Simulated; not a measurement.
# Collinear magnetic orders of Sr2FeO4, part 2 of 2

A self-consistent run ends on one state, which hangs on the start. Several orders of Sr2FeO4 are therefore started and their energies compared.

Plane-wave spin-polarised DFT; first run at LDA with U = 4.5 eV on Fe d; each input names its own settings.

So far, largest site moment (μB): step 2 (run 1 (ferro +)) 3.33; step 3 (run 2 (antiferro q=(0,0,1/2) +−)) 3.17.

## (4) Order 3, typed as antiferro q=(0,1/2,0) +−

Level of this step: LDA with U = 4.5 eV on Fe d; plane-wave spin-polarised DFT, collinear, default PAW files, self-consistent single point.

A self-consistent run from these starting moments shows which magnetic state they lead to.

The shells start from the occupation matrices of the lowest run so far, in the hope that the orders share one orbital state.

The cell is doubled to 14 atoms to hold this order.

This run holds the same structure in another cell (b 6.760 → 13.520 Å, c 13.520 → 6.760 Å).

Input file input.yaml:

```yaml
crystal:
  lattice:
    - [-1.919847633, 1.919847633, 6.1908245554]
    - [3.839695266, -3.839695266, 12.3816491108]
    - [1.919847633, 1.919847633, -6.1908245554]
  atoms:
    - { symbol: Sr, position: [0.64234767, 0.321173835, 0.0] }
    - { symbol: Sr, position: [0.64234767, 0.821173835, 0.0] }
    - { symbol: Sr, position: [0.35765233, 0.178826165, 0.0] }
    - { symbol: Sr, position: [0.35765233, 0.678826165, 0.0] }
    - { symbol: Fe, position: [0.0, 0.0, 0.0], spin: 4.0 }
    - { symbol: Fe, position: [0.0, 0.5, 0.0], spin: -4.0 }
    - { symbol: O, position: [0.8445904, 0.4222952, 0.0] }
    - { symbol: O, position: [0.8445904, 0.9222952, 0.0] }
    - { symbol: O, position: [0.1554096, 0.0777048, 0.0] }
    - { symbol: O, position: [0.1554096, 0.5777048, 0.0] }
    - { symbol: O, position: [0.5, 0.0, 0.5] }
    - { symbol: O, position: [0.5, 0.5, 0.5] }
    - { symbol: O, position: [0.0, 0.25, 0.5] }
    - { symbol: O, position: [0.0, 0.75, 0.5] }
magnetization:
  spin_polarized: true
kpoints:
  mp_grid: { grid: [12, 6, 12] }
hamiltonian:
  xc: lda
  hubbard:
    occupation_matrices:
      a2_more:
        matrix:
          - [0.8642, 0.0, 0.0, 0.0, 0.0]
          - [0.0, 0.9974, 0.0, 0.0, 0.0]
          - [0.0, 0.0, 0.9974, 0.0, 0.0]
          - [0.0, 0.0, 0.0, 0.9078, 0.0]
          - [0.0, 0.0, 0.0, 0.0, 0.9978]
      a2_less:
        matrix:
          - [0.4085, 0.0, 0.0, 0.0, 0.0]
          - [0.0, 0.1977, 0.0, 0.0, 0.0]
          - [0.0, 0.0, 0.1977, 0.0, 0.0]
          - [0.0, 0.0, 0.0, 0.3363, 0.0]
          - [0.0, 0.0, 0.0, 0.0, 0.1777]
    sites:
      - { site: 4, l: d, u_eff: 4.5, starting_ns: [{ spin: up, occupation_matrix: a2_more }, { spin: down, occupation_matrix: a2_less }] }
      - { site: 5, l: d, u_eff: 4.5, starting_ns: [{ spin: up, occupation_matrix: a2_less }, { spin: down, occupation_matrix: a2_more }] }
    projectors: ortho-atomic
scf:
  occupations: { method: fermi_dirac, width: 0.02 }
  lower_state_search: "off"
checkpoint:
  write: ground.run
  compress: false
  write_wavefunctions: false
  write_every: 100000
```

Launch:

```bash
$ dft run input.yaml --threads 4 --pin off --max-ram 8192MiB --backend cpu --events-out ev --progress --plain --runs-dir out
```

Numbers of over 12 decimals in the logs are rounded to 6 here.

Output:

```text
[...]
Crystal: 14 atoms, lattice volume = 182.546 Å³
Basis set: ecut = 420 eV, 3587 PW (Γ), FFT grids on a1+a3, a2+2a3, a3
Bands: 78, of which v1, the nominal top of the filled ones, is band 60 counted from 1 (59 counted from 0)
Symmetry: 4 space group operations
[...]
k-points: 242 of 864
[...]
Starting moments: Σ|m| = 8 μB on 2 of 14 sites
[...]
Free energy (F): -27066.057474 eV
[...]
Internal energy: -27066.052302 eV  (E = F + TS)
E sigma→0 (E₀):  -27066.054888 eV
Entropy (-TS):   -0.005173 eV (-0.369 meV/atom)
Fermi energy:    9.678350 eV
[...]
--- Specified on-site occupations, and those of the state reported ---
  electrons in the specified blocks: 12.1650 specified, 12.2159 found
[...]
Occupation matrices written to <dir>
[key lines of the parts left out:]
SCF converged after 16 iterations
Magnetization: 0.0000 μB (60.0000 up, 60.0000 down)
```

The job ended after 48 s (4 threads of AMD EPYC 9R14 (Zen 4), shared host; peak memory 4.4 GiB).

Site moment by atom:

| atom | site moment (μB) |
| --- | --- |
| Sr1 | 0.00 |
| Sr2 | 0.00 |
| Sr3 | 0.00 |
| Sr4 | 0.00 |
| Fe5 | 3.24 |
| Fe6 | -3.24 |
| O7 | -0.01 |
| O8 | 0.01 |
| O9 | 0.01 |
| O10 | -0.01 |
| O11 | 0.07 |
| O12 | -0.07 |
| O13 | 0.00 |
| O14 | 0.00 |

The run ends antiferromagnetic, with moments up to 3.24 μB, 14.1 meV an atom above the first run in free energy.

## (5) The states side by side

Lowest of the starts tried; no proof of the ground state. Ranking, by row:

| typed order | final state | order kept | energy over the lowest (meV an atom) | energy (meV a magnetic atom) | largest moment (μB) | net moment (μB a cell) | atoms |
| --- | --- | --- | --- | --- | --- | --- | --- |
| ferro + | ferromagnetic | yes | 0 | 0 | 3.326 | 4 | 7 |
| antiferro q=(0,1/2,0) +- | antiferromagnetic | yes | 14.15 | 99.04 | 3.238 | 0 | 14 |
| antiferro q=(0,0,1/2) +- | antiferromagnetic | yes | 27.53 | 192.7 | 3.165 | 0 | 14 |

## (6) Do the couplings give these energies?

Couplings from a run on the lowest state (constrained moments), the nearest shells, then any above a tenth of the largest J:

| pair | distance (Å) | mean J (meV) | range within the shell (meV) |
| --- | --- | --- | --- |
| Fe–Fe | 3.84 | 29.0 | 0 |
| Fe–Fe | 5.43 | -2.08 | 0 |
| Fe–Fe | 6.76 | 0.286 | 0 |
| Fe–Fe | 7.68 | -5.12 | 0 |
| Fe–Fe | 8.59 | 0.194 | 0 |
| Fe–Fe | 8.67 | -0.0184 | 0 |
| Fe–Fe | 10.23 | 3.9e-4 | 0 |
| Fe–Fe | 10.86 | -0.00165 | 0 |

With E = −Σ J e·e over ordered pairs, summed pair by pair out to 11.52 Å, the orders cost (meV a magnetic atom):

| typed order | self-consistent | from the couplings |
| --- | --- | --- |
| ferro + | 0.0 | 0.0 |
| antiferro q=(0,1/2,0) +- | 99.0 | 93.4 |
| antiferro q=(0,0,1/2) +- | 192.7 | 218.2 |

## (7) What came out

```yaml
lowest_state_found: ferromagnetic (typed ferro +)
largest_site_moment_in_that_state: 3.33 μB
net_moment_a_cell_in_that_state: 4 μB
next_state: antiferromagnetic, 99.0 meV a magnetic atom higher
```

Of the runs that finished, the ferromagnetic state from the start «ferro +» lies lowest, with moments up to 3.33 μB, 99 meV a magnetic atom below the next, an antiferromagnetic state. The moments on Fe change by no more than 5 % between the orders, so they keep their size. A coupling run on the lowest state with moments reads a negative rotation (-1.4 meV a cell at q = (0.00, 0.00, 0.08) of its cell, a point of a coarse mesh), so another order, collinear or not, may lie lower; for orders in the ranking the self-consistent energies outweigh this reading. The couplings rank the orders as the self-consistent runs do; the largest miss is 25.4 meV, on an order at 193 meV.

Caveats: Only free energies at a smearing of 0.02 eV are compared; with states at the Fermi level the differences shift at zero width. Only 3 distinct collinear end states were compared; further patterns, canted and longer-period orders are not in the ranking. The cell is a computed entry of a database, at its computed volume; whether it is the phase that this substance takes at low temperature was not checked, so the results belong to this structure alone.

[Logs and program files are shortened in this print: banners, set-up blocks, solver, clock and traceback lines can be left out without a mark of their own.]

[Logs are printed without paths, hosts, clocks, repeated set-up lines and the standing remarks that a program may print on its own settings, such as how far it seeks lower states.]

[Hosts, paths, dates, database ids (printed as entryN), source tags and the programs' standing remarks are cut or masked in the printed files.]

[Where a cell is said to come from a database of computed structures, the database is the Materials Project.]
